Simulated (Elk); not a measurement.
## Cost against accuracy in the optics of C

Aim: to see which settings the spectrum of C depends on, and what each costs. The cell comes from an older database entry, whose edges can differ from later determinations, mostly by under a per cent.

Calculated with Elk 11.2.3 (patched build); DFT, PBEsol, all-electron APW+lo, Dirac cores, scalar-relativistic bands, independent-particle optical response without local fields.

Report form: the programs' logs are mostly left out.

The database entry behind the starting cell differs from later determinations by our own check (an axis about 1.2 % long against later determinations), so it need not match the best structure at ambient conditions.

## Step 1: Starting point

Symmetry: P6_3mc, No. 186, hexagonal system. The conventional cell has a = 2.470 Å, b = 2.470 Å, c = 6.790 Å, α = 90.00°, β = 90.00°, γ = 120.00°. C has 3 C at 1.43 Å nearest. C has 3 C at 1.43 Å nearest.

## Step 2: Ground state

The self-consistent density comes first; it also tells whether there is a gap, which decides the occupations and the need for a Drude term.

This step: DFT, PBEsol, all-electron APW+lo, Dirac cores, scalar-relativistic bands, ground state (Elk 11.2.3 (patched build)).

The input, elk.in:

```
tasks
  0
  120

xctype
  22

nempty
  10

lorbcnd
  .true.

rgkmax
  7.0

swidth
  0.0018375

maxscl
  100

epsengy
  1e-05

sppath
  './'

avec
  4.667623527774 0.000000000000 0.000000000000
  -2.333811763887 4.042280550354 0.000000000000
  0.000000000000 0.000000000000 12.831240386209

atoms
  1
  'C.in'
  4
  0.666666666667 0.333333333333 0.505000000000   0.000 0.000 0.000
  0.333333333333 0.666666666667 0.005000000000   0.000 0.000 0.000
  0.000000000000 0.000000000000 0.500000000000   0.000 0.000 0.000
  0.000000000000 0.000000000000 0.000000000000   0.000 0.000 0.000

ngridk
  9 9 3
```

Run with:

```sh
$ OMP_NUM_THREADS=2 elk
```

It took 63 s on 2 threads of AMD EPYC 9R45 (Zen 5), shared host; peak memory 0.11 GiB; 2.1 min of CPU time.

Numbers from this step:

* total energy: -151.8 Ha
* Fermi energy: 5.887 eV
* DOS at the Fermi level: 0.4899 states/eV/cell

There are states at the Fermi level within the smearing, so the occupations stay smeared and the carriers get a Drude term.

## Step 3: Independent particles

The spectrum is a sum over vertical transitions between filled and empty bands at the fixed density, so many empty bands are needed.

This step: DFT, PBEsol, all-electron APW+lo, Dirac cores, scalar-relativistic bands, independent-particle optical response without local fields (Elk 11.2.3 (patched build)).

Edit elk.in of step 2 so:

```diff
@@ -1,4 +1,10 @@
 tasks
-  0
-  120
+  121
+
+optcomp
+  1 1
+  3 3
+
+intraband
+  .true.
 
@@ -17,9 +23,7 @@
 swidth
-  0.0018375
+  0.0110248
 
-maxscl
-  100
-
-epsengy
-  1e-05
+wplot
+  400 100 0
+  0.0 1.10248
```

Run with:

```sh
$ OMP_NUM_THREADS=2 elk
```

Wall time 1.4 s (2 threads); peak memory 0.03 GiB; 2.7 s of CPU time.

This step gave:

- Drude plasma energy, first axis: 1.302 eV

Sum at mesh points, not converged in k. Table of Im ε by photon energy; read off at these points:

```csv
photon energy (eV),E ∥ x,E ∥ z
1.0,26.7,0.262
2.0,4.47,0.113
3.0,9.86,0.700
3.8,15.8,0.700
4.0,12.3,0.691
5.0,4.17,0.225
6.0,2.00,0.244
7.0,1.12,0.183
8.0,0.624,0.205
9.0,0.470,0.446
10.0,0.721,1.52
11.0,1.71,4.92
12.0,4.08,5.52
12.4,4.11,7.72
13.0,6.72,4.88
14.0,4.44,4.37
15.0,5.58,2.45
16.0,4.07,1.51
17.0,2.30,0.549
18.0,0.764,0.406
19.0,1.28,0.502
20.0,1.47,0.591
21.0,1.82,0.718
22.0,0.576,0.693
23.0,0.364,0.579
24.0,0.371,0.754
25.0,0.626,0.676
26.0,0.517,0.889
27.0,0.460,1.03
28.0,0.252,0.784
29.0,0.205,0.808
```

The Im ε (E ∥ x) has a distinct peak at 3.75 eV. 

## Step 4: Broadening, 0.5 eV

In Elk the same width broadens the lines, damps the carriers and smears the Fermi surface, so the Drude weight can move with it.

Edit elk.in of step 3 so:

```diff
@@ -23,3 +23,3 @@
 swidth
-  0.0110248
+  0.0183747
```

Run with:

```sh
$ OMP_NUM_THREADS=2 elk
```

Run time: 1.4 s. Hardware: 2 threads; peak memory 0.03 GiB; 2.7 s of CPU time.

Numbers from this step:

```
Drude plasma energy, first axis : 2.828 eV
```

The Im ε, E ∥ x has structure finer than the step of the table below, so its rows give means over 1 eV, whole bins alone (the curve runs from 0.3 to 29.9 eV). Peaks (eV: height): broadening, 0.5 eV 3.8: 12.2, 13.4: 6.67, 15.4: 5.80.

The runs together, line E ∥ x. Im ε, E ∥ x against photon energy; means over each step:

```
photon energy (eV)  base run  broadening, 0.5 eV
                 1      39.1                38.3
                 2      5.30                7.97
                 3      9.44                9.31
                 4      11.5                9.98
                 5      4.02                4.41
                 6      2.02                2.29
                 7      1.11                1.33
                 8     0.616               0.826
                 9     0.469               0.678
                10     0.707               0.934
                11      1.80                1.97
                12      3.73                3.70
                13      6.54                5.86
                14      5.09                5.02
                15      5.43                5.04
                16      4.28                4.08
                17      2.11                2.17
                18     0.903                1.18
                19      1.18                1.23
                20      1.52                1.51
                21      1.70                1.54
                22     0.602               0.710
                23     0.361               0.443
                24     0.403               0.459
                25     0.643               0.624
                26     0.573               0.569
                27     0.452               0.447
                28     0.264               0.292
                29     0.203               0.227
```

The Drude plasma energy along the first axis goes from 1.30 to 2.83 eV, at about the same cost with the bands' step included (this step alone took 1.4 s, against 1.4 s).

## Step 5: Another setting tried

In this try the input is made faulty on purpose, to show what that does.

Edit elk.in of step 4 so:

```diff
@@ -23,3 +23,3 @@
 swidth
-  0.0183747
+  0.0110248
 
@@ -27,3 +27,3 @@
   400 100 0
-  0.0 1.10248
+  0.0 30
```

Run with:

```sh
$ OMP_NUM_THREADS=2 elk
```

Elapsed: 1.4 s, on 2 threads; peak memory 0.03 GiB; 2.7 s of CPU time.

The run finished. A setting was moved off its sound value on purpose, so it serves as a test and not as the result.

The fault put into the input: the energy window typed in electronvolts.

The base run's input doesn't have this fault.

## Step 6: Ground state for the next step

The next step needs wave functions with its own mesh, basis or number of states, so the ground state is restarted with them.

This step: DFT, PBEsol, all-electron APW+lo, Dirac cores, scalar-relativistic bands, ground state (Elk 11.2.3 (patched build)).

Edit elk.in of step 5 so:

```diff
@@ -1,10 +1,4 @@
 tasks
-  121
-
-optcomp
-  1 1
-  3 3
-
-intraband
-  .true.
+  1
+  120
 
@@ -14,3 +8,3 @@
 nempty
-  10
+  24
 
@@ -23,7 +17,9 @@
 swidth
-  0.0110248
+  0.0018375
 
-wplot
-  400 100 0
-  0.0 30
+maxscl
+  100
+
+epsengy
+  1e-05
```

Run with:

```sh
$ OMP_NUM_THREADS=2 elk
```

Run time: 15 s. Hardware: 2 threads; peak memory 0.15 GiB.

## Step 7: More empty states

How many empty bands does the window need?

This step: DFT, PBEsol, all-electron APW+lo, Dirac cores, scalar-relativistic bands, independent-particle optical response without local fields (Elk 11.2.3 (patched build)).

Edit elk.in of step 6 so:

```diff
@@ -1,4 +1,10 @@
 tasks
-  1
-  120
+  121
+
+optcomp
+  1 1
+  3 3
+
+intraband
+  .true.
 
@@ -17,9 +23,7 @@
 swidth
-  0.0018375
+  0.0110248
 
-maxscl
-  100
-
-epsengy
-  1e-05
+wplot
+  400 100 0
+  0.0 1.46997
```

Run with:

```sh
$ OMP_NUM_THREADS=2 elk
```

Wall time 6.1 s (2 threads); peak memory 0.03 GiB.

This step gave:

- centre of weight of the strongest loss peak in the window: 28.08 eV
- Drude plasma energy, first axis: 1.302 eV

The runs together, line E ∥ x. The Im ε, E ∥ x by photon energy; read off at these points:

| photon energy (eV) | base run | more empty states |
| --- | --- | --- |
| 1.0 | 26.7 | 27.0 |
| 2.0 | 4.47 | 4.49 |
| 3.0 | 9.86 | 9.86 |
| 3.8 | 15.8 | 15.7 |
| 4.0 | 12.3 | 12.3 |
| 5.0 | 4.17 | 4.15 |
| 6.0 | 2.00 | 2.00 |
| 7.0 | 1.12 | 1.12 |
| 8.0 | 0.624 | 0.624 |
| 9.0 | 0.470 | 0.470 |
| 10.0 | 0.721 | 0.720 |
| 11.0 | 1.71 | 1.72 |
| 12.0 | 4.08 | 4.08 |
| 13.0 | 6.72 | 6.71 |
| 13.5 | 8.15 | 8.15 |
| 14.0 | 4.44 | 4.46 |
| 15.0 | 5.58 | 5.58 |
| 16.0 | 4.07 | 4.08 |
| 17.0 | 2.30 | 2.30 |
| 18.0 | 0.764 | 0.764 |
| 19.0 | 1.28 | 1.27 |
| 20.0 | 1.47 | 1.47 |
| 21.0 | 1.82 | 1.82 |
| 22.0 | 0.576 | 0.577 |
| 23.0 | 0.364 | 0.363 |
| 24.0 | 0.371 | 0.371 |
| 25.0 | 0.626 | 0.626 |
| 26.0 | 0.517 | 0.519 |
| 27.0 | 0.460 | 0.460 |
| 28.0 | 0.252 | 0.252 |
| 29.0 | 0.205 | 0.205 |

The Drude plasma energy along the first axis stays at 1.30 eV, in 32 % of the base run's time with the bands' step included (this step alone took 6.1 s, against 1.4 s). Some of the saving comes from restarting its ground state from the converged density.

## Step 8: Cost and result

Missteps, static runs and runs along another axis are left out of this table.

Times include the step that made the bands; memory is that of the last step alone.

Times are for 2 threads of AMD EPYC 9R45 (Zen 5), shared host. The series side by side:

| no. | run | Drude plasma energy, first axis (eV) | time | memory (GiB) |
| --- | --- | --- | --- | --- |
| 1 | independent particles | 1.302 | 64 s | 0.03 |
| 2 | broadening, 0.5 eV | 2.828 | 64 s | 0.03 |
| 3 | more empty states | 1.302 | 21 s | 0.03 |

## Step 9: Outcome

```
Drude plasma energy, first axis : 1.30 eV
```

What this shows: The Drude plasma energy along the first axis, missteps apart, moves most in “broadening, 0.5 eV” (+117 %). It changes by under 1 % in “more empty states”. Along x the bare Drude plasma energy is 1.3 eV; Re ε first rises through zero at 1.94 eV, higher, since interband strength adds to the carriers'. Im ε is 4.6 there, so the loss peak at that energy is weak. Across the runs of step 8 the Drude plasma energy, first axis runs from 1.30 eV (independent particles) to 2.83 eV (broadening, 0.5 eV), while the wall time spans a factor of 3.1. The carriers' damping of 0.3 eV is typed, not computed; at 0.8 eV the carriers give 2 % of Im ε along the first axis; the rest comes from the sum over bands, which at low energy also holds close bands and the noise of the mesh. In the base run the sum runs over mesh points 0.33 Å⁻¹ apart with no interpolation, so peaks are partly noise of the mesh, and the Drude plasma energy, a sum over the Fermi surface, isn't converged. Besides steps told in other documents, this task had 2 runs with a known fault of program or setting; those not told in a step above aren't shown.

[Machine, clock and banner lines and Python warnings are left out of the logs.]

[Logs are printed without paths, hosts, clocks, repeated set-up lines and the standing remarks that a program may print on its own settings, such as how far it seeks lower states.]

[Hosts, paths, dates, database ids (printed as entryN), source tags and the programs' standing remarks are cut or masked in the printed files.]
